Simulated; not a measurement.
## How many bands does the GW gap of Bi2Se3 (Paraguanajuatite) need?

Wanted: a G0W0 gap for Bi2Se3 (Paraguanajuatite) that is converged in bands and cutoff, or an estimate of the limit.

Calculated with an electronic-structure code; G0W0 on PBE, plane waves, PAW.

Most raw output is cut from this account.

### 1. The starting structure

The structure is trigonal, space group R-3m (No. 166). Conventional cell: a = 4.143 Å, b = 4.143 Å, c = 28.636 Å, α = 90.00°, β = 90.00°, γ = 120.00°. Nearest to Bi lie 6 Se at 2.85 to 3.07 Å. Nearest to Se lie 6 Bi at 3.07 Å. Nearest to Se lie 3 Bi at 2.85 Å. Farther neighbours and most contacts between anions are not listed.

The cell and positions come from the Crystallography Open Database and are kept as given unless a step says otherwise. Spin-orbit coupling is left out unless a step names it. The default PAW set here is soft_2. Its files were made with PBE.

### 2. 149 empty bands, screening to 60 eV

Now the one-shot GW correction: screening in the RPA, then the self-energy of the levels asked for.

Contents of input.yaml:

```yaml
crystal:
  lattice:
    - [2.0715, 1.1959810826, 9.5453333333]
    - [-2.0715, 1.1959810826, 9.5453333333]
    - [0.0, -2.3919621653, 9.5453333333]
  atoms:
    - { symbol: Bi, position: [0.4008, 0.4008, 0.4008] }
    - { symbol: Bi, position: [0.5992, 0.5992, 0.5992] }
    - { symbol: Se, position: [0.0, 0.0, 0.0] }
    - { symbol: Se, position: [0.2117, 0.2117, 0.2117] }
    - { symbol: Se, position: [0.7883, 0.7883, 0.7883] }
kpoints:
  mp_grid: { grid: [4, 4, 4] }
hamiltonian:
  xc: pbe
scf:
  occupations: { method: fixed }
gw:
  n_empty_bands: 149
  ecut_chi: 60
  qp_bands: [v2, c2]
  qp_kpoints: band_edges
  screening: { model: contour_deformation }
```

On the command line:

```console
$ dft run input.yaml --threads 3 --pin off --max-ram 92160MiB --backend cuda --events-out ev --progress --plain --runs-dir out --devices 1 --max-vram 13GiB  # rebuilt from the run's record
```

Run time: 13 s. Hardware: 1 × NVIDIA H100 80GB HBM3 (shared by 6 runs) with 3 threads of AMD EPYC 7R13 (Zen 3), shared host; peak memory 1.3 GiB.

This step gave:

- bands summed: 188
- RPA ε∞ on this mesh (eigenvalues): 21.26, 21.26, 51.44
- plane waves in the screening matrix: 157
- q-points in the mesh: 64
- G0W0 gap on the mesh: 0.3414 eV
- k of the valence top: 0, 0, 0
- k of the conduction bottom: 0, 0, 0
- starting gap on the mesh: 0.2284 eV
- Z at the valence top: 0.7417
- Z at the conduction bottom: 0.7706
- least direct G0W0 gap on the computed points: 0.3414 eV

The gap on the mesh goes from 0.23 eV to 0.34 eV, a correction of +0.11 eV. The program marks an edge row as in doubt. Between the two edge states, bare exchange in place of the xc potential would open the gap by 3.49 eV, and correlation takes back 3.38 eV.

### 3. 423 empty bands, screening to 120 eV

Bands and screening cutoff are moved together, since each hides the error of the other.

Edit input.yaml of step 2 so:

```diff
@@ -18,4 +18,4 @@
 gw:
-  n_empty_bands: 149
-  ecut_chi: 60
+  n_empty_bands: 423
+  ecut_chi: 120
   qp_bands: [v2, c2]
```

Elapsed: 56 s, on 1 × NVIDIA H100 80GB HBM3 (shared by 6 runs) with 3 threads; peak memory 1.9 GiB.

This step gave:

| Property | Result |
| --- | --- |
| bands summed | 462 |
| RPA ε∞ on this mesh (eigenvalues) | 21.13, 21.13, 51.41 |
| plane waves in the screening matrix | 431 |
| q-points in the mesh | 64 |
| G0W0 gap on the mesh | 0.5221 eV |
| k of the valence top | 0, 0, 0 |
| k of the conduction bottom | 0, 0, 0 |
| starting gap on the mesh | 0.2284 eV |
| Z at the valence top | 0.7370 |
| Z at the conduction bottom | 0.7688 |
| least direct G0W0 gap on the computed points | 0.5221 eV |

Against the run with 4×4×4 mesh, 149 empty bands, screening to 60 eV, the gap moves by +0.18 eV.

### 4. 911 empty bands, screening to 200 eV

Edit input.yaml of step 3 so:

```diff
@@ -18,4 +18,4 @@
 gw:
-  n_empty_bands: 423
-  ecut_chi: 120
+  n_empty_bands: 911
+  ecut_chi: 200.0
   qp_bands: [v2, c2]
```

Wall time 64 s (1 × NVIDIA H100 80GB HBM3 (shared by 6 runs) with 3 threads); peak memory 3.7 GiB.

Numbers from this step:

| Property | Result |
| --- | --- |
| bands summed | 950 |
| RPA ε∞ on this mesh (eigenvalues) | 21.12, 21.12, 51.42 |
| plane waves in the screening matrix | 923 |
| G0W0 gap on the mesh | 0.5121 eV |
| k of the valence top | 0, 0, 0 |
| k of the conduction bottom | 0, 0, 0 |
| starting gap on the mesh | 0.2284 eV |
| least direct G0W0 gap on the computed points | 0.5121 eV |

Against the run with 4×4×4 mesh, 423 empty bands, screening to 120 eV, the gap moves by −0.010 eV.

### 5. Changing the frequency model: 4×4×4 mesh, 423 empty bands, screening to 120 eV, plasmon pole

A plasmon pole stands in for the full frequency dependence of the screening; this run shows what that costs in accuracy. Bands and cutoff differ from the step before, so it is read against an earlier run that matches them.

Edit input.yaml of step 4 so:

```diff
@@ -18,6 +18,6 @@
 gw:
-  n_empty_bands: 911
-  ecut_chi: 200.0
+  n_empty_bands: 423
+  ecut_chi: 120
   qp_bands: [v2, c2]
   qp_kpoints: band_edges
-  screening: { model: contour_deformation }
+  screening: { model: godby_needs }
```

The job ended after 73 s (1 × NVIDIA H100 80GB HBM3 (shared by 6 runs) with 3 threads; peak memory 2.9 GiB).

Numbers from this step:

| Property | Result |
| --- | --- |
| bands summed | 462 |
| plasmon-pole fit frequency | 27.53 eV |
| RPA ε∞ on this mesh (eigenvalues) | 21.13, 21.13, 51.41 |
| plane waves in the screening matrix | 431 |
| G0W0 gap on the mesh | 0.4127 eV |
| k of the valence top | 0, 0, 0 |
| k of the conduction bottom | 0, 0, 0 |
| starting gap on the mesh | 0.2284 eV |
| least direct G0W0 gap on the computed points | 0.4127 eV |

Against the run with 4×4×4 mesh, 423 empty bands, screening to 120 eV, the gap moves by −0.11 eV.

### 6. Changing the files: 4×4×4 mesh, 423 empty bands, screening to 120 eV, hard PAW files

Other atomic data (hard PAW) test the pseudisation: the cutoff goes from 420 to 580 eV and the valence electrons from 78 to 94, which opens shells that were frozen.

Edit input.yaml of step 5 so:

```diff
@@ -15,2 +15,3 @@
   xc: pbe
+  pseudopotentials: { kind: paw, source: dft }
 scf:
@@ -22,2 +23,2 @@
   qp_kpoints: band_edges
-  screening: { model: godby_needs }
+  screening: { model: contour_deformation }
```

Elapsed: 77 s, on 1 × NVIDIA H100 80GB HBM3 (shared by 6 runs) with 3 threads; peak memory 2.1 GiB.

Numbers from this step:

```yaml
bands_summed: 470
rpa_eps_infinity_on_this_mesh_eigenvalues: 21.07, 21.07, 49.74
plane_waves_in_the_screening_matrix: 431
g0w0_gap_on_the_mesh: 0.5279 eV
k_of_the_valence_top: 0, 0, 0
k_of_the_conduction_bottom: 0, 0, 0
starting_gap_on_the_mesh: 0.2321 eV
least_direct_g0w0_gap_on_the_computed_points: 0.5279 eV
```

Against the run with 4×4×4 mesh, 423 empty bands, screening to 120 eV, the gap moves by +0.006 eV.

### 7. Side by side

Times are wall times on 1 × NVIDIA H100 80GB HBM3 (shared by 6 runs) with 3 threads of AMD EPYC 7R13 (Zen 3), shared host, good to a factor of about two.

```
 mesh        files            frequency  bands summed  cutoff (eV)  start (eV)  G0W0 (eV)  time  host memory (GiB)
4×4×4  default PAW  contour deformation           188           60       0.228      0.341  13 s                1.3
4×4×4  default PAW  contour deformation           462          120       0.228      0.522  56 s                1.9
4×4×4  default PAW  contour deformation           950          200       0.228      0.512  64 s                3.7
4×4×4  default PAW         plasmon pole           462          120       0.228      0.413  73 s                2.9
4×4×4     hard PAW  contour deformation           470          120       0.232      0.528  77 s                2.1
```

How the two edges are built up, in eV (the quasiparticle level is the starting level plus Σx plus Σc less Vxc):

```csv
run,edge,start,Σx,Σc,Vxc,Z,QP
188 bands,valence top,9.07,-16.29,0.79,-15.59,0.74,9.16
188 bands,conduction bottom,9.30,-10.00,-2.59,-12.79,0.77,9.50
462 bands,valence top,9.07,-16.29,0.33,-15.59,0.74,8.71
462 bands,conduction bottom,9.30,-10.00,-2.86,-12.79,0.77,9.23
950 bands,valence top,9.07,-16.29,0.21,-15.59,0.74,8.59
950 bands,conduction bottom,9.30,-10.00,-2.99,-12.79,0.77,9.10
```

### 8. Results

| Property | Result |
| --- | --- |
| 188 bands, 60 eV | 0.341 eV |
| 462 bands, 120 eV | 0.522 eV |
| 950 bands, 200 eV | 0.512 eV |
| mesh and start | 4×4×4, PBE |

From 188 to 950 bands the gap moves by +0.17 eV while the time grows 5.0-fold. Σc changes by −0.57 eV at the valence top and −0.40 eV at the conduction bottom, so the levels themselves move more than the gap between them. The gap turns back along the series, so no limit is drawn from it. The plasmon-pole model gives −0.11 eV against contour deformation, 37 % of the correction, and saved no time in this program. Hard PAW files move the gap by +0.01 eV at equal bands and cutoff, +0.004 eV of it in the start. The RPA ε∞ on this mesh reaches over 25; with a narrow direct gap a coarse mesh can overstate it, and the correction is then too small. The many-body steps are scalar-relativistic: spin-orbit coupling is not in them.

[Paths, hosts, dates, memory and timing lines, banners, echoed tables and standing remarks are left out of the program output.]

[Logs are printed without paths, hosts, clocks, repeated set-up lines and the standing remarks that a program may print on its own settings, such as how far it seeks lower states.]

[Runs of the session that timed out or met a known fault of the program may be left out.]

[Cells called generated may have been cut or substituted from an entry of the Crystallography Open Database or the Materials Project.]

[Hosts, paths, dates, database ids (printed as entryN), source tags and the programs' standing remarks are cut or masked in the printed files.]
